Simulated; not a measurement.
Entries from a set of simulations; values are calculated unless marked as measured.

```
MgS (F-43m): the cell at rest
1.0
     0.00000    2.82596    2.82596
     2.82596    0.00000    2.82596
     2.82596    2.82596    0.00000
Mg S
1 1
Direct
  0.00000 0.00000 0.00000
  0.75000 0.75000 0.75000
# method: DFT PBEsol, scalar-relativistic, plane waves, PAW
# program: unnamed code
# settings of one run: cutoff 420 eV, 8×8×8 k-mesh, fixed occupations
# cost: 3 runs, 7 s in all on 4 threads of AMD EPYC 7R43, shared host (the runs of this entry)
# space group after relaxation (within 0.01 Å): F-43m
# lattice constant a: 5.652 Å
# lattice constant b: 5.652 Å
# lattice constant c: 5.652 Å
# volume per atom: 22.6 Å³
# gap on the k-mesh: 3.32 eV
```

[Logs are printed without paths, hosts, clocks, repeated set-up lines and the standing remarks that a program may print on its own settings, such as how far it seeks lower states.]

[Hosts, paths, dates, database ids (printed as entryN), source tags and the programs' standing remarks are cut or masked in the printed files.]
